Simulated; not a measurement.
# Predicting a coupling of CsCrF4 from a short series in U

How does one exchange coupling of CsCrF4 follow the Hubbard U? One row of the series is withheld as a test of the fit.

Calculated with an electronic-structure code; PBEsol with U = 3.5 eV on Cr d; plane-wave spin-polarised DFT, collinear, default PAW files, exchange couplings from one run's states.

In doubt: warnings of the run leave room for a lower electronic state (in some of the runs), so energies may not be the lowest and differences between runs may mislead.

## 1. Starting point

Symmetry: P-62m, No. 189, hexagonal system. The conventional cell has a = 9.650 Å, b = 9.650 Å, c = 3.857 Å, α = 90.00°, β = 90.00°, γ = 120.00°. Nearest to Cs lie 13 F at 3.14 to 3.57 Å. Cr has 6 F at 1.85 to 1.94 Å nearest. Nearest to F lie 2 Cr at 1.94 Å and 2 Cs at 3.18 Å. F has 2 Cr at 1.93 Å and 3 Cs at 3.40 to 3.57 Å nearest. Nearest to F lie 1 Cr at 1.85 Å and 4 Cs at 3.14 to 3.26 Å. Farther neighbours and most contacts between anions are not listed.

## 2. The reference run

The input, input.yaml:

```yaml
crystal:
  lattice:
    - [9.65, 0.0, 0.0]
    - [-4.825, 8.3571451465, 0.0]
    - [0.0, 0.0, 3.857]
  atoms:
    - { symbol: Cs, position: [0.57237, 0.0, 0.5] }
    - { symbol: Cs, position: [0.42763, 0.42763, 0.5] }
    - { symbol: Cs, position: [0.0, 0.57237, 0.5] }
    - { symbol: Cr, position: [0.2238, 0.0, 0.0], spin: 2.3 }
    - { symbol: Cr, position: [0.7762, 0.7762, 0.0], spin: 2.3 }
    - { symbol: Cr, position: [0.0, 0.2238, 0.0], spin: -2.3 }
    - { symbol: F, position: [0.8349, 0.0, 0.0] }
    - { symbol: F, position: [0.1651, 0.1651, 0.0] }
    - { symbol: F, position: [0.0, 0.8349, 0.0] }
    - { symbol: F, position: [0.2201, 0.0, 0.5] }
    - { symbol: F, position: [0.7799, 0.7799, 0.5] }
    - { symbol: F, position: [0.0, 0.2201, 0.5] }
    - { symbol: F, position: [0.4365, 0.1597, 0.0] }
    - { symbol: F, position: [0.7232, 0.5635, 0.0] }
    - { symbol: F, position: [0.8403, 0.2768, 0.0] }
    - { symbol: F, position: [0.1597, 0.4365, 0.0] }
    - { symbol: F, position: [0.5635, 0.7232, 0.0] }
    - { symbol: F, position: [0.2768, 0.8403, 0.0] }
magnetization:
  spin_polarized: true
kpoints:
  mp_grid: { grid: [4, 4, 8] }
  band_path:
    path:
      - [0.0, 0.0, 0.0]
      - [-0.5, 0.0, 0.0]
      - [-0.3333333333, -0.3333333333, 0.0]
      - [0.3333333333, -0.6666666667, 0.0]
      - [0.0, 0.0, 0.0]
      - [0.0, 0.0, 0.5]
      - [0.3333333333, -0.6666666667, 0.5]
    npoints: 11
hamiltonian:
  xc: pbesol
  hubbard:
    sites: [{ species: Cr, l: d, u_eff: 3.5, starting_ns: occupation_matrices }]
    projectors: ortho-atomic
scf:
  occupations: { method: fermi_dirac, width: 0.1 }
  lower_state_search: "off"
output:
  write_bands: true
  eigenstates:
    nscf_kmesh: { grid: [4, 4, 8] }
    top_band: c115
    exchange_couplings: { magnetic: [{ species: Cr }] }
checkpoint:
  read: ground.run
```

Launch:

```console
$ dft run input.yaml --threads 16 --pin off --max-ram 30720MiB --backend cpu --events-out ev --progress --plain --runs-dir out
```

Numbers of over 12 decimals in the logs are rounded to 6 here.

The log of the run:

```text
[...]
k-point 0 ↑: bands = [... 73 lower, 2.9475, 2.9510, 3.1850, 3.2217, 3.5195, 6.1475, 6.2748, 7.3240, ... 17 higher]
  k-point 1 ↑: bands = [... 73 lower, 3.0060, 3.0063, 3.2238, 3.2422, 3.5134, 6.4945, 6.6344, 7.3367, ... 17 higher]
  k-point 2 ↑: bands = [... 73 lower, 3.1837, 3.1947, 3.2818, 3.3603, 3.4965, 7.1527, 7.3569, 7.4178, ... 17 higher]
  k-point 49 ↓: bands = [... 73 lower, 3.5202, 3.5327, 7.5005, 8.1832, 8.5578, 8.6868, 8.6993, 8.7645, ... 17 higher]
Occupation matrices written to <dir>
[key lines of the parts left out:]
SCF converged after 11 iterations
Magnetization: 3.0000 μB (78.0000 up, 75.0000 down)
Free energy (F): -36420.669139 eV
Fermi energy:    4.967463 eV
```

Elapsed: 13 min, on 16 threads of Arm Neoverse V1, shared host; peak memory 8.2 GiB; 3.1 h of CPU time.

The state is ferrimagnetic, the couplings are taken by the formula for constrained moments, and E = −Σ J_ij e_i·e_j over ordered pairs of unit vectors. The series follows the Cr–Cr pairs at 3.86 Å that are the strongest in this run. The other runs read the same saved state with another U_eff and converge it again.

## 3. The series

| U (eV) | J (meV) | mean-field temperature (K) | largest moment (μB) | cheapest rotation on the mesh | gap |
| --- | --- | --- | --- | --- | --- |
| 0 | -7.591 | 152 | 2.28 | negative | open |
| 2.1 | ? | ? | ? | ? | ? |
| 3.5 | -3.85 | 76.3 | 2.33 | negative | open |
| 4.9 | -3.098 | 61.5 | 2.35 | negative | open |

The cheapest rotation is the lowest energy of a small turn of the moments; a negative one marks a state that is not the lowest by its couplings. Wanted: J at U = 2.1 eV.

## 4. The fit

As a first guess: antiferromagnetic exchange by virtual hops, direct or through an anion, goes as t²/(U + Δ) in its simplest form, with a hopping t and an offset Δ that U does not change. Then 1/|J| is a straight line in U: 1/|J| = a + b U.

| x = U | y = 1/\|J\| | x − x̄ | y − ȳ | fit |
| --- | --- | --- | --- | --- |
| 0 | 0.1317 | -2.80 | -0.106 | 0.1302 |
| 3.5 | 0.2597 | 0.700 | 0.0217 | 0.2651 |
| 4.9 | 0.3228 | 2.1 | 0.0847 | 0.3190 |

With x̄ = 2.800 and ȳ = 0.2381, least squares gives b = Σ(x − x̄)(y − ȳ)/Σ(x − x̄)² = 0.03853 and a = ȳ − b x̄ = 0.1302. At x = 2.1 the line gives y = 0.2111, so J = -4.74 meV.

## 5. Summary of results

| Item | Value |
| --- | --- |
| J predicted by the fit | -4.74 meV |
| J of the withheld run | -4.92 meV |
| mean-field temperature of the withheld run | 97.2 K |
| largest moment of the withheld run | 2.31 μB |
| its cheapest rotation and gap | negative, open |

In words: The fit predicts -4.74 meV, and the withheld run gave -4.92 meV: a miss of 3.8 %. The line holds the rows used within 3 % of J. No offset Δ is read from this fit. In 4 of the 4 runs the program gave no Tyablikov temperature (state not lowest). In every row the state is not the lowest by its own couplings, so another order may lie lower. Where the cheapest rotation is negative the state is not the lowest by its own couplings, or nearly so, and the mean-field temperature can be that of another order; the fit is made on J alone.

What this leaves open: Temperatures are mean-field values for classical spins, which lie above the model's own transition. Against total energies, these couplings put the other orders at 5.7 meV («ferro +++», self-consistent 5.0) a magnetic atom above «ferri ++−» (free energies at a smearing of 0.1 eV; pairs out to 11.0 Å, the last 1 Å of which moves the sums by up to 2.3e-4 meV; q in fractions of the reciprocal vectors of the smallest cell). The cell is a database entry; whether it is the phase that this substance takes at low temperature was not checked, so the results belong to this structure alone. Left out of this account: 7 Monte Carlo runs that failed a check (kept pairs that miss the full mean field or do not join the spins in all directions, a cold end out of equilibrium, or a doubtful anisotropy). The program's own search for lower states was off in the run that this rests on.

[Logs and program files are shortened in this print: banners, set-up blocks, solver, clock and traceback lines can be left out without a mark of their own.]

[Logs are printed without paths, hosts, clocks, repeated set-up lines and the standing remarks that a program may print on its own settings, such as how far it seeks lower states.]

[Hosts, paths, dates, database ids (printed as entryN), source tags and the programs' standing remarks are cut or masked in the printed files.]

[Where a cell is said to come from a database of computed structures, the database is the Materials Project.]
